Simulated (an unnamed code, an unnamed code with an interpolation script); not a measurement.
# Settings in Wannier-interpolated G0W0: In2S3 (R-3c), part 2 of 2

Wanted: errors and cost of interpolated bands of In2S3 (R-3c) under coarser or faulty settings.

unnamed code; maximally localised Wannier functions, LDA, plane waves, PAW. Known limits of the many-body steps: not at the basis limit; mesh may overstate the screening; no spin-orbit coupling; coarse k mesh.

So far. Step 3 (Wannier model on 4×4×4): Near the gap the model misses directly solved bands by 4.2 meV r.m.s. and by 21 meV at most in the window tested. This tests the starting bands, not the corrections carried with them. Step 5 (G0W0: 4×4×4 mesh, 1402 empty bands, screening to 200 eV): The G0W0 gap on the mesh is 1.094 eV.

### 6. G0W0: 2×2×2 mesh, 1402 empty bands, screening to 200 eV

Level of this step: G0W0 on LDA, plane waves, PAW (unnamed code).

Input file input.yaml:

```yaml
crystal:
  lattice:
    - [3.2805, 1.8939975581, 5.8566666667]
    - [-3.2805, 1.8939975581, 5.8566666667]
    - [0.0, -3.7879951162, 5.8566666667]
  atoms:
    - { symbol: In, position: [0.355, 0.355, 0.355] }
    - { symbol: In, position: [0.145, 0.145, 0.145] }
    - { symbol: In, position: [0.645, 0.645, 0.645] }
    - { symbol: In, position: [0.855, 0.855, 0.855] }
    - { symbol: S, position: [0.56, 0.94, 0.25] }
    - { symbol: S, position: [0.25, 0.56, 0.94] }
    - { symbol: S, position: [0.94, 0.25, 0.56] }
    - { symbol: S, position: [0.44, 0.06, 0.75] }
    - { symbol: S, position: [0.75, 0.44, 0.06] }
    - { symbol: S, position: [0.06, 0.75, 0.44] }
kpoints:
  mp_grid: { grid: [2, 2, 2] }
hamiltonian:
  xc: lda
scf:
  occupations: { method: fixed }
gw:
  n_empty_bands: 1402
  ecut_chi: 200.0
  qp_bands: [v18, c4]
  screening: { model: contour_deformation }
```

Started as:

```sh
> dft run input.yaml --threads 16 --pin off --max-ram 64512MiB --backend cuda --events-out ev --progress --plain --runs-dir out --devices 1 --max-vram 78GiB
```

Numbers of over 12 decimals in the logs are rounded to 6 here.

Output:

```text
GPUs: using 1 of 1 available (devices: 1).
[...]
Crystal: 10 atoms, lattice volume = 218.334 Å³
Basis set: ecut = 420 eV, 4243 PW (Γ)
Bands: 54, of which v1, the nominal top of the filled ones, is band 44 counted from 1 (43 counted from 0)
Symmetry: 12 space group operations
[...]
k-points: 4 of 8
[...]
1    43      6.6987   -18.4964     2.1525   -15.9475  0.6913     6.2900     6.3024  root
[...]
3    45      8.7721   -10.5249    -4.1791   -14.8912  0.7246     8.9613     8.9593  root
     3    46      8.7721   -10.5249    -4.1791   -14.8912  0.7246     8.9613     8.9593  root
     3    47     10.2350    -9.4843    -4.7383   -14.4614  0.7253    10.4761    10.4738  root
     3    48     10.2350    -9.4843    -4.7383   -14.4614  0.7253    10.4761    10.4738  root
[key lines of the parts left out:]
SCF converged after 6 iterations
Free energy (F): -27051.172648 eV
Fermi energy:    6.698719 eV
```

Wall time 11 s (1 × NVIDIA GB200 (shared by 2 runs) with 16 threads of Arm Neoverse V2, shared host); peak memory 2.8 GiB; 30 s of CPU time.

The G0W0 gap on the mesh is 1.103 eV.

### 7. G0W0: 4×4×4 mesh, 651 empty bands, screening to 120 eV

Edit input.yaml of step 6 so:

```diff
@@ -17,3 +17,3 @@
 kpoints:
-  mp_grid: { grid: [2, 2, 2] }
+  mp_grid: { grid: [4, 4, 4] }
 hamiltonian:
@@ -23,4 +23,4 @@
 gw:
-  n_empty_bands: 1402
-  ecut_chi: 200.0
+  n_empty_bands: 651
+  ecut_chi: 120
   qp_bands: [v18, c4]
```

Output:

```text
GPUs: using 1 of 1 available (devices: 1).
[...]
Crystal: 10 atoms, lattice volume = 218.334 Å³
Basis set: ecut = 420 eV, 4243 PW (Γ)
Bands: 54, of which v1, the nominal top of the filled ones, is band 44 counted from 1 (43 counted from 0)
Symmetry: 12 space group operations
[...]
k-points: 13 of 64
[...]
10    43      6.2964   -18.2031     2.2369   -15.6429  0.7041     5.9631     5.9732  root
[...]
12    45      8.7705   -10.6942    -3.7767   -14.8957  0.7445     9.2170     9.1954  root
    12    46      8.7705   -10.6942    -3.7767   -14.8957  0.7445     9.2170     9.1954  root
    12    47     10.2378    -9.6850    -4.3182   -14.4601  0.7468    10.7246    10.6947  root
    12    48     10.2378    -9.6850    -4.3182   -14.4601  0.7468    10.7246    10.6947  root
[key lines of the parts left out:]
SCF converged after 7 iterations
Free energy (F): -27051.383925 eV
Fermi energy:    6.827375 eV
```

It took 53 s on 1 × NVIDIA GB200 (shared by 2 runs) with 16 threads; peak memory 2.7 GiB.

The G0W0 gap on the mesh is 1.112 eV.

### 8. G0W0: 4×4×4 mesh, 1402 empty bands, screening to 200 eV, plasmon pole

Edit input.yaml of step 7 so:

```diff
@@ -23,5 +23,5 @@
 gw:
-  n_empty_bands: 651
-  ecut_chi: 120
+  n_empty_bands: 1402
+  ecut_chi: 200.0
   qp_bands: [v18, c4]
-  screening: { model: contour_deformation }
+  screening: { model: godby_needs }
```

Output:

```text
GPUs: using 1 of 1 available (devices: 1).
[...]
Crystal: 10 atoms, lattice volume = 218.334 Å³
Basis set: ecut = 420 eV, 4243 PW (Γ)
Bands: 54, of which v1, the nominal top of the filled ones, is band 44 counted from 1 (43 counted from 0)
Symmetry: 12 space group operations
[...]
k-points: 13 of 64
[...]
10    43      6.2964   -18.2031     2.0730   -15.6429  0.7643     5.8075     5.8092  root
[...]
12    45      8.7705   -10.6942    -3.7875   -14.8957  0.7899     9.1854     9.1845  root
    12    46      8.7705   -10.6942    -3.7875   -14.8957  0.7899     9.1854     9.1845  root
    12    47     10.2378    -9.6850    -4.3157   -14.4601  0.7943    10.6984    10.6971  root
    12    48     10.2378    -9.6850    -4.3157   -14.4601  0.7943    10.6984    10.6971  root
[key lines of the parts left out:]
SCF converged after 7 iterations
Free energy (F): -27051.383925 eV
Fermi energy:    6.827375 eV
```

The job ended after 5.9 min (1 × NVIDIA GB200 (shared by 2 runs) with 16 threads; peak memory 23 GiB).

The G0W0 gap on the mesh is 1.261 eV.

### 9. Interpolated results

Times are wall times on 1 × NVIDIA GB200 (shared by 2 runs) with 16 threads of Arm Neoverse V2, shared host, good to a factor of about two.

| GW mesh | empty bands | cutoff (eV) | frequency | gap on mesh (eV) | gap over zone (eV) | direct gap (eV) | valence width (eV) | GW time |
| --- | --- | --- | --- | --- | --- | --- | --- | --- |
| 4×4×4 | 1402 | 200 | contour deformation | 1.094 | 1.064 | 1.307 | 6.659 | 3.1 min |
| 2×2×2 | 1402 | 200 | contour deformation | 1.103 | 0.946 | 1.199 | 6.666 | 11 s |
| 4×4×4 | 651 | 120 | contour deformation | 1.112 | 1.083 | 1.328 | 6.702 | 53 s |
| 4×4×4 | 1402 | 200 | plasmon pole | 1.261 | 1.232 | 1.471 | 6.686 | 5.9 min |

### 10. Outcome

```yaml
4x4x4_mesh_1402_empty_bands_screening_to_200_ev: 1.06 eV
2x2x2_mesh_1402_empty_bands_screening_to_200_ev: 0.95 eV
4x4x4_mesh_651_empty_bands_screening_to_120_ev: 1.08 eV
4x4x4_mesh_1402_empty_bands_screening_to_200_ev_plasmon_pole: 1.23 eV
```

In words: The largest change, +0.17 eV in the gap over the zone, comes with 4×4×4 mesh, 1402 empty bands, screening to 200 eV, plasmon pole. The first run is a reference, not a converged one, and where a row moves several settings no single cause can be named. Rows on another GW mesh add that mesh's corrections to the bands of the one model. Coarser Wannier mesh (4×4×4): the miss near the gap goes from under 1 (the model on 8×8×8) to 4 meV and the total spread from 114 to 101 Å². With 2×2×2 mesh, 1402 empty bands, screening to 200 eV the gap over the zone moves by −0.12 eV and that on the mesh by +0.01 eV. With 4×4×4 mesh, 651 empty bands, screening to 120 eV the gap over the zone moves by +0.02 eV and that on the mesh by +0.02 eV. With 4×4×4 mesh, 1402 empty bands, screening to 200 eV, plasmon pole the gap over the zone moves by +0.17 eV and that on the mesh by +0.17 eV. Gaps over the zone and on the mesh differ where an edge lies off the mesh, or where a GW run starts from another density: the starting gap over the zone is 0.300 eV, on the GW meshes it is 0.329 eV and 0.453 eV. The many-body steps are scalar-relativistic: spin-orbit coupling is not in them.

[Paths, hosts, dates, memory and timing lines, banners, echoed tables and standing remarks are left out of the program output.]

[Logs are printed without paths, hosts, clocks, repeated set-up lines and the standing remarks that a program may print on its own settings, such as how far it seeks lower states.]

[Runs of the session that timed out or met a known fault of the program may be left out.]

[Hosts, paths, dates, database ids (printed as entryN), source tags and the programs' standing remarks are cut or masked in the printed files.]
